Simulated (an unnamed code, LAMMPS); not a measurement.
**Glassy 46SiO2-16Al2O3-16BaO-16Li2O-5Sc2O3 (mol %) (121 atoms): cost and accuracy of settings**

One fixed geometry of glassy 46SiO2-16Al2O3-16BaO-16Li2O-5Sc2O3 (mol %) (121 atoms) is solved on a ladder of settings. A setting counts as converged where the r.m.s. difference of forces stays under 1 % of the r.m.s. force.

Calculated with the unnamed code; Kohn-Sham DFT, PBE, PAW (set soft_2), plane waves.

**1. Starting point**

The cell holds 121 atoms: 17 Si, 12 Al, 6 Ba, 12 Li, 4 Sc and 70 O. Its edges and angles: a = 11.443 Å, b = 11.443 Å, c = 11.443 Å, α = 90.0°, β = 90.0°, γ = 90.0°. 121 atoms (17 Si, 12 Al, 6 Ba, 12 Li, 4 Sc, 70 O) placed at random at 3.16 g/cm³, melted at 4000 K for 10 ps at fixed volume with the Morse and Coulomb pair potential with partial charges (Pedone, Malavasi, Menziani, Cormack and Segre, J. Phys. Chem. B 110, 11780 (2006)). Quenched from 4000 K to 300 K at 100 K/ps and fixed volume, held 10 ps at zero pressure, then minimised at fixed cell.

Limits known from the start: The quench rate of 100 K/ps far exceeds what a furnace or splat quench reaches, so expect more defects and frozen-in strain than in a real sample. The starting topology of bonds comes from the classical model, and needn't be the one that DFT or experiment would give. Only the Γ point is sampled, in a cell whose shortest periodic width is 11 Å. No spin–orbit coupling is included, so levels derived from the heavy atoms are approximate.

**2. The classical run that made the cell**

A classical potential makes the cell.

This step: classical MD, Morse and Coulomb pair potential with partial charges (Pedone, Malavasi, Menziani, Cormack and Segre, J. Phys. Chem. B 110, 11780 (2006)) (LAMMPS 22 Jul 2025 - Update 4).

in.lmp reads:

```
# melt-quench of Si17Al12Ba6Li12Sc4O70
units metal
atom_style charge
boundary p p p
region box block 0 11.6490 0 11.6490 0 11.6490
create_box 6 box
mass 1 28.0850   # Si
mass 2 26.9815   # Al
mass 3 137.3270   # Ba
mass 4 6.9400   # Li
mass 5 44.9559   # Sc
mass 6 15.9990   # O
create_atoms 1 random 17 200049 NULL overlap 1.5 maxtry 2000
create_atoms 2 random 12 200056 NULL overlap 1.5 maxtry 2000
create_atoms 3 random 6 200063 NULL overlap 1.5 maxtry 2000
create_atoms 4 random 12 200070 NULL overlap 1.5 maxtry 2000
create_atoms 5 random 4 200077 NULL overlap 1.5 maxtry 2000
create_atoms 6 random 70 200084 NULL overlap 1.5 maxtry 2000
pair_style hybrid/overlay pedone 5.5 coul/long 8.0
pair_coeff * * coul/long
pair_coeff 1 6 pedone 0.340554 2.006700 2.100000 1   # Si-O
pair_coeff 2 6 pedone 0.361581 1.900442 2.164818 0.9   # Al-O
pair_coeff 3 6 pedone 0.065011 1.547596 3.393410 5   # Ba-O
pair_coeff 4 6 pedone 0.001114 3.429506 2.681360 1   # Li-O
pair_coeff 5 6 pedone 0.000333 3.144445 3.200000 2.6   # Sc-O
pair_coeff 6 6 pedone 0.042395 1.379316 3.618701 22   # O-O
set type 1 charge 2.4
set type 2 charge 1.8
set type 3 charge 1.2
set type 4 charge 0.6
set type 5 charge 1.8
set type 6 charge -1.2
kspace_style pppm 1.0e-4
neigh_modify delay 0 every 1 check yes
# [... 22 lines left out ...]
thermo 1666
fix md all npt temp 300 300 0.2 iso 0 0 2
run 5000 post no
unfix md
thermo 100
min_style cg
minimize 0 1e-3 2000 20000
write_dump all custom glass.dump id type xs ys zs modify sort id
```

Command:

```console
$ lmp -in in.lmp -log none -nocite
```

Numbers of over 12 decimals in the logs are rounded to 6 here.

The log of the run:

```text
LAMMPS (22 Jul 2025 - Update 4)
Created orthogonal box = (0 0 0) to (11.649 11.649 11.649)
Created 17 atoms
Created 12 atoms
Created 6 atoms
Created 12 atoms
Created 4 atoms
Created 70 atoms
PPPM initialization ...
  G vector (1/distance) = 0.37613258
  grid = 12 12 12
  estimated relative force accuracy = 7.0068951e-05
   Step          Time           Temp          PotEng         Press         Density
         0   0              0             -1.1753463      807404.58      3.1600395
        93   0.186          0             -12.971447     -13666.643      3.1600395
Minimization stats:
[... 38 lines left out ...]
     28322   56.644         326.93215     -13.058277     -60.790798      3.2942903
     29500   59             282.50724     -13.058766      12565.844      3.334185
   Step          Time           Temp          PotEng         Press         Density
     29500   59             282.50724     -13.058769      12562.971      3.334185
     29524   59.048         282.50724     -13.095903      5369.7422      3.334185
Minimization stats:
  Stopping criterion = linesearch alpha is zero
  Energy initial, next-to-last, final =
     -13.0587690848411  -13.0959033494747  -13.0959033494747
  Force two-norm initial, final = 13.220196 0.17386226
  Iterations, force evaluations = 24 77
```

**3. Plane-wave single point**

The first run fixes the reference, at a cutoff of 420 eV.

input.yaml reads:

```yaml
crystal:
  lattice:
    - [11.44255, 0.0, 0.0]
    - [0.0, 11.44255, 0.0]
    - [0.0, 0.0, 11.44255]
  atoms:
    - { symbol: Si, position: [0.02569, 0.46307, 0.06639] }
    - { symbol: Si, position: [0.81093, 0.73189, 0.96655] }
    - { symbol: Si, position: [0.36018, 0.26592, 0.05162] }
    - { symbol: Si, position: [0.02256, 0.10772, 0.29247] }
    - { symbol: Si, position: [0.38569, 0.54271, 0.02776] }
    - { symbol: Si, position: [0.27066, 0.69877, 0.45746] }
    - { symbol: Si, position: [0.58953, 0.40378, 0.2959] }
    - { symbol: Si, position: [0.76186, 0.40138, 0.49876] }
    - { symbol: Si, position: [0.93305, 0.43812, 0.81805] }
    - { symbol: Si, position: [0.46494, 0.98576, 0.31712] }
    - { symbol: Si, position: [0.23002, 0.94039, 0.57121] }
    - { symbol: Si, position: [0.27683, 0.86094, 0.01391] }
    - { symbol: Si, position: [0.28155, 0.55487, 0.78843] }
    - { symbol: Si, position: [0.36724, 0.17092, 0.47754] }
    - { symbol: Si, position: [0.08649, 0.27329, 0.66753] }
    - { symbol: Si, position: [0.83328, 0.05258, 0.1096] }
    - { symbol: Si, position: [0.82309, 0.82158, 0.23237] }
    - { symbol: Al, position: [0.77875, 0.87598, 0.73403] }
    - { symbol: Al, position: [0.08607, 0.55154, 0.61441] }
    - { symbol: Al, position: [0.21526, 0.2952, 0.2829] }
    - { symbol: Al, position: [0.67566, 0.8379, 0.46398] }
    - { symbol: Al, position: [0.68497, 0.34315, 0.75836] }
    - { symbol: Al, position: [0.63788, 0.50586, 0.92778] }
    - { symbol: Al, position: [0.47355, 0.03514, 0.04349] }
    - { symbol: Al, position: [0.6318, 0.25073, 0.08079] }
    - { symbol: Al, position: [0.57097, 0.07055, 0.80098] }
    - { symbol: Al, position: [0.19862, 0.88456, 0.27749] }
    - { symbol: Al, position: [0.85734, 0.62896, 0.61489] }
    - { symbol: Al, position: [0.34578, 0.52105, 0.28559] }
    - { symbol: Ba, position: [0.53455, 0.7798, 0.79579] }
    - { symbol: Ba, position: [0.9894, 0.55813, 0.33408] }
    - { symbol: Ba, position: [0.85064, 0.14297, 0.83684] }
    [... 83 atom lines left out ...]
    - { symbol: O, position: [0.51261, 0.57539, 0.98187] }
    - { symbol: O, position: [0.28876, 0.5605, 0.92891] }
    - { symbol: O, position: [0.08374, 0.58144, 0.11075] }
    - { symbol: O, position: [0.45325, 0.4198, 0.30153] }
    - { symbol: O, position: [0.1187, 0.01236, 0.27497] }
    - { symbol: O, position: [0.21577, 0.44811, 0.30026] }
kpoints:
  mp_grid: { grid: [1, 1, 1] }
hamiltonian:
  xc: pbe
scf:
  occupations: { method: fermi_dirac, width: 0.05 }
output:
  forces: true
  stress: true
  populations: true
  dos:
    method: { smearing: { sigma: 0.1 } }
    de: 0.1
    projected: { site_lists: { Al: [Al], Ba: [Ba], Li: [Li], O: [O], Sc: [Sc] } }
  eigenvalues: true
  write_density: true
  write_potential: true
  volumetric_format: npy
  elf: true
```

Command:

```console
$ dft run input.yaml --threads 8 --pin off --max-ram 15872MiB --backend cpu --events-out ev --progress --plain --runs-dir out
```

The log of the run:

```text
Engine: dft, aarch64-unknown-linux-gnu
Pseudopotentials: kind: paw
Pseudopotential: Si, paw, valence charge 4, recommended cutoff 420 eV (normal), Si.paw
Pseudopotential: Al, paw, valence charge 3, recommended cutoff 420 eV (normal), Al.paw
Pseudopotential: Ba, paw, valence charge 10, recommended cutoff 420 eV (normal), Ba.paw
Pseudopotential: Li, paw, valence charge 3, recommended cutoff 420 eV (normal), Li.paw
Pseudopotential: Sc, paw, valence charge 11, recommended cutoff 420 eV (normal), Sc.paw
Pseudopotential: O, paw, valence charge 6, recommended cutoff 420 eV (normal), O.paw
[... 5 lines on functional and potentials left out ...]
Crystal: 121 atoms, lattice volume = 1498.195 Å³
Basis set: ecut = 420 eV, 29279 PW (Γ), exchange–correlation on 160×160×160 points (8 copies of the dense FFT grid, shifted against one another)
Bands: 453, of which v1, the nominal top of the filled ones, is band 332 counted from 1 (331 counted from 0)
Symmetry: 1 space group operations
Space group: P1 (ITA 1), of the structure as read, at distance tolerance 1.1e-4 Å
k-points: 1
[... 13 lines on functional and potentials left out ...]
Initial density: superposition of atomic densities (neutral atoms: chi_scale 0, normalization atom), corrected by the library's trained network
Initial wavefunctions: pseudopotential atomic-orbital guess
Functional: x = pbe(κ = 0.804, μ = 0.219515), c = pbe(β = 0.066725)
SCF iter   1: F=—  HF=-103833.438898 eV  |F-HF|=—  |Δ(HF+E_count)|=         —  Δρ=2.19e-3  dr2=1.15e-1  ethr=1.77e-3  ⟨swp⟩=6.0  Hψ=2003  notcnv=0  defer=85
preconditioner: auto → Resta (q_TF=auto, 2.382 Å⁻¹)  ε∞=3.6  [insulator: Δε(μ)=3.195 eV  Ē_g=14.433 eV  σ=0.050 eV  W_gap=1.00  n_scr=340 (ndim 8)  ℏωp=23.4 eV  f_vac=0.056  D(μ)=0.00/eV (n_scr^D=0)  ε∞_Penn≈3.6]
SCF iter   2: F=—  HF=-103833.438091 eV  |F-HF|=—  |Δ(HF+E_count)|=   8.06e-4  Δρ=1.19e-3  dr2=2.76e-2  ethr=1.73e-5  ⟨swp⟩=2.0  Hψ=753  notcnv=0  defer=114
SCF iter   3: F=—  HF=-103833.438855 eV  |F-HF|=—  |Δ(HF+E_count)|=   7.64e-4  Δρ=5.45e-4  dr2=7.76e-3  ethr=4.16e-6  ⟨swp⟩=2.0  Hψ=568  notcnv=0  defer=114
SCF iter   4: F=—  HF=-103833.438778 eV  |F-HF|=—  |Δ(HF+E_count)|=   7.71e-5  Δρ=2.20e-4  dr2=8.69e-4  ethr=1.17e-6  ⟨swp⟩=2.0  Hψ=568  notcnv=0  defer=114
SCF iter   5: F=—  HF=-103833.438795 eV  |F-HF|=—  |Δ(HF+E_count)|=   1.65e-5  Δρ=1.42e-4  dr2=2.97e-4  ethr=1.31e-7  ⟨swp⟩=2.0  Hψ=569  notcnv=0  defer=114
SCF iter   6: F=—  HF=-103833.438756 eV  |F-HF|=—  |Δ(HF+E_count)|=   3.87e-5  Δρ=4.24e-5  dr2=2.86e-5  ethr=4.47e-8  ⟨swp⟩=2.0  Hψ=568  notcnv=0  defer=114
SCF iter   7: F=—  HF=-103833.438602 eV  |F-HF|=—  |Δ(HF+E_count)|=   1.54e-4  Δρ=2.28e-5  dr2=7.39e-6  ethr=4.31e-9  ⟨swp⟩=2.0  Hψ=781  notcnv=0  defer=117
SCF iter   8: F=—  HF=-103833.438603 eV  |F-HF|=—  |Δ(HF+E_count)|=   1.53e-6  Δρ=9.14e-6  dr2=1.28e-6  ethr=1.11e-9  ⟨swp⟩=2.0  Hψ=581  notcnv=0  defer=117
SCF iter   9: F=—  HF=-103833.438604 eV  |F-HF|=—  |Δ(HF+E_count)|=   8.62e-7  Δρ=3.43e-6  dr2=1.91e-7  ethr=1.93e-10  ⟨swp⟩=2.0  Hψ=571  notcnv=0  defer=117
SCF iter  10: F=-103833.438604 eV  HF=-103833.438604 eV  |F-HF|=1.31e-8  |Δ(HF+E_count)|=   1.32e-7  Δρ=1.54e-6  dr2=3.46e-8  ethr=1.51e-11  ⟨swp⟩=23.0  Hψ=4520  notcnv=0
SCF 1 converged in 10 iterations: F = -103833.438604 eV  dr2 = 3.46e-8
  greatest PAW one-centre occupation: 1.000 electrons in one spin orbital (limit 2), on the Li atom at site 40 (counted from 0), in its partial waves of l = 0
SCF converged after 10 iterations
Free energy (F): -103833.438604 eV
Harris-Foulkes:  -103833.438604 eV  (|F-HF|=1.31e-8)
Internal energy: -103833.438604 eV  (E = F + TS)
E sigma→0 (E₀):  -103833.438604 eV
Fermi energy:    7.258880 eV
--- Per-component energies (eV) ---
  E_band       = -3138.761613
  E_kinetic    = 15928.892196
  E_local      = -39133.717435  (includes V_loc(G=0)·N_el)
  E_nonlocal   = 4168.212473
  E_hartree    = 14369.412918
  E_xc         = -8237.965704
  E_vxc        = -9363.982103  (∫ρ·V_xc dr)
  E_paw        = -60876.195885  (= ΣΔE_a)
  E_vpaw       = -3477.167237  (= ΣTr[D̂ρ^β])
  E_aug_tail   = 0.178216  (compensation charges beyond the density's cutoff)
  E_ewald      = -30052.255382
  E_smearing   = -0.000000  (= −TS)
  E_closure    = -0.000000  (closes the sum)
  Σ components = -103833.438604   (vs F -103833.438604, Δ=0.00e0)
--- Forces (eV/Å), atoms counted from 1 ---
  atom   1  Si    -0.12440418    -1.26859650     0.12807398
  atom   2  Si     0.05924361     0.00089808     0.32581543
  atom   3  Si     0.03756519     0.71428185    -0.26157935
  atom   4  Si     0.03725649    -0.73800675    -0.15743511
  atom   5  Si     0.12511644    -2.17025394    -0.99316675
  atom   6  Si    -1.03027882    -0.15435534     0.01228219
  atom   7  Si     0.66277993     1.20226362    -0.31015567
  atom   8  Si     0.04198299    -0.00881367    -0.02262527
  atom   9  Si     0.23508599    -1.26025153    -1.07248944
  atom  10  Si    -0.97861584     0.00444524     0.11901327
  atom  11  Si     0.04109198     0.53398415    -0.82072299
  atom  12  Si     0.66143768     1.55600023    -0.16703265
  atom  13  Si     0.37309239    -0.86640740     0.06469718
  atom  14  Si    -0.43330531    -1.48376886     0.03298615
[...]
atom 120  O      0.79911445    -0.88219312    -0.34749975
  atom 121  O     -1.17515699     0.08768180     0.71212581
  max |Σ_I F_I| component: 1.67e-4 eV/Å
--- Stress (GPa, compression-positive) ---
        8.021272      -0.600821       0.191715
       -0.600817       5.965380      -0.377374
        0.191712      -0.377378       7.697488
  P = ⅓ Tr σ = 7.2280 GPa (72.280 kbar)
--- Band table (eV) ---
  k-point 0: bands = ["-43.0918", "-43.0404", "-42.9725", "-42.5473", [... 437 levels ...], "14.5800", "14.5973", "14.6128", "14.6450", "14.6670", "14.6936", "14.7211", "14.7400", "14.7489", "14.7705", "14.7919", "14.8248"]
--- Löwdin populations: 121 sites ---
  site symbol       q [e]
     0     Si      2.3875
     1     Si      2.3126
     2     Si      2.2732
[...]
120      O      6.9689
  spilling = 0.011211 (of n_electrons = 664.000000)
```

Wall time 16 s (8 threads of Arm Neoverse V2, shared host); peak memory 2.3 GiB; 2 min of CPU time.

Numbers from this run:

| Item | Value |
| --- | --- |
| free energy | -103833.4386 eV |
| free energy per atom | -858.1276 eV/atom |
| SCF cycles | 10 |
| pressure | 7.228 GPa |
| r.m.s. force component | 0.8572 eV/Å |
| longest force | 3.308 eV/Å |
| Fermi energy | 7.259 eV |
| gap (highest filled to lowest empty level) | 3.048 eV |
| spilling of the projection | 0.01121 |

The r.m.s. force component of 0.86 eV/Å and the pressure of 7.2 GPa set the scale for the differences below.

**4. Own harder PAW set (930 eV)**

Another set of potentials is tried, to see how much of the result hangs on them. The valence count goes from 664 to 760 electrons, so the frozen core changes too. Besides, the cutoff goes from 420 to 930 eV.

This step: Kohn-Sham DFT, PBE, PAW (dft set), plane waves (unnamed code).

input.yaml, the sections that differ from step 3:

```yaml
hamiltonian:
  xc: pbe
  pseudopotentials: { kind: paw, source: dft }
output:
  forces: true
  stress: true
  populations: true
  dos:
    method: { smearing: { sigma: 0.08 } }
    de: 0.1
    projected: { site_lists: { Al: [Al], Ba: [Ba], Li: [Li], O: [O], Sc: [Sc] } }
  eigenvalues: true
# crystal, kpoints, scf: as in step 3
```

The log of the run:

```text
[...]
Crystal: 121 atoms, lattice volume = 1498.195 Å³
Basis set: ecut = 930 eV, 96561 PW (Γ), exchange–correlation on 256×256×256 points (8 copies of the dense FFT grid, shifted against one another)
Bands: 501, of which v1, the nominal top of the filled ones, is band 380 counted from 1 (379 counted from 0)
Symmetry: 1 space group operations
[...]
k-points: 1
[...]
SCF iter   1: F=—  HF=-126521.730356 eV  |F-HF|=—  |Δ(HF+E_count)|=         —  Δρ=9.56e-2  dr2=1.82e2  ethr=3.10e-3  ⟨swp⟩=9.0  Hψ=2503  notcnv=0  defer=65
[...]
SCF iter  11: F=—  HF=-126464.719060 eV  |F-HF|=—  |Δ(HF+E_count)|=   1.62e-6  Δρ=5.05e-6  dr2=3.45e-7  ethr=2.50e-10  ⟨swp⟩=2.0  Hψ=678  notcnv=0  defer=117
SCF iter  12: F=-126464.719060 eV  HF=-126464.719060 eV  |F-HF|=3.22e-9  |Δ(HF+E_count)|=   1.57e-7  Δρ=2.15e-6  dr2=5.95e-8  ethr=1.32e-11  ⟨swp⟩=22.0  Hψ=4018  notcnv=0
SCF 1 converged in 12 iterations: F = -126464.719060 eV  dr2 = 5.95e-8
[...]
SCF converged after 12 iterations
Free energy (F): -126464.719060 eV
[...]
Internal energy: -126464.719060 eV  (E = F + TS)
E sigma→0 (E₀):  -126464.719060 eV
Fermi energy:    7.509093 eV
[...]
Σ components = -126464.719060   (vs F -126464.719060, Δ=0.00e0)
--- Forces (eV/Å), atoms counted from 1 ---
  atom   1  Si    -0.12372831    -1.27154066     0.13416210
  atom   2  Si     0.06114529     0.00020519     0.32383005
  atom   3  Si     0.03877705     0.70834124    -0.26238718
  atom   4  Si     0.03436947    -0.73542970    -0.15223841
[...]
atom 121  O     -1.17721212     0.08351319     0.71354140
  max |Σ_I F_I| component: 6.38e-5 eV/Å
--- Stress (GPa, compression-positive) ---
        7.988449      -0.599891       0.191498
       -0.599891       5.933586      -0.378655
        0.191498      -0.378655       7.659664
  P = ⅓ Tr σ = 7.1939 GPa (71.939 kbar)
--- Band table (eV) ---
[...]
--- Löwdin populations: 121 sites ---
  site symbol       q [e]
     0     Si      2.3238
     1     Si      2.2569
     2     Si      2.2170
[...]
120      O      6.9398
  spilling = 0.009638 (of n_electrons = 760.000000)
```

It took 55 s on 8 threads; peak memory 7.2 GiB.

Keys that differ from the reference: hamiltonian.pseudopotentials.kind = "paw" and hamiltonian.pseudopotentials.source = "dft".

Forces differ from the reference by 5.8 meV/Å r.m.s., 0.68 % of their size; the pressure by -0.034 GPa. It took 55 s and 12 cycles; the reference's time can't be set against it, since the two runs asked for unlike analyses.

(Part 1 of 3 ends here.)

[Logs are printed without paths, hosts, clocks, repeated set-up lines and the standing remarks that a program may print on its own settings, such as how far it seeks lower states.]

[Hosts, paths, dates, database ids (printed as entryN), source tags and the programs' standing remarks are cut or masked in the printed files.]
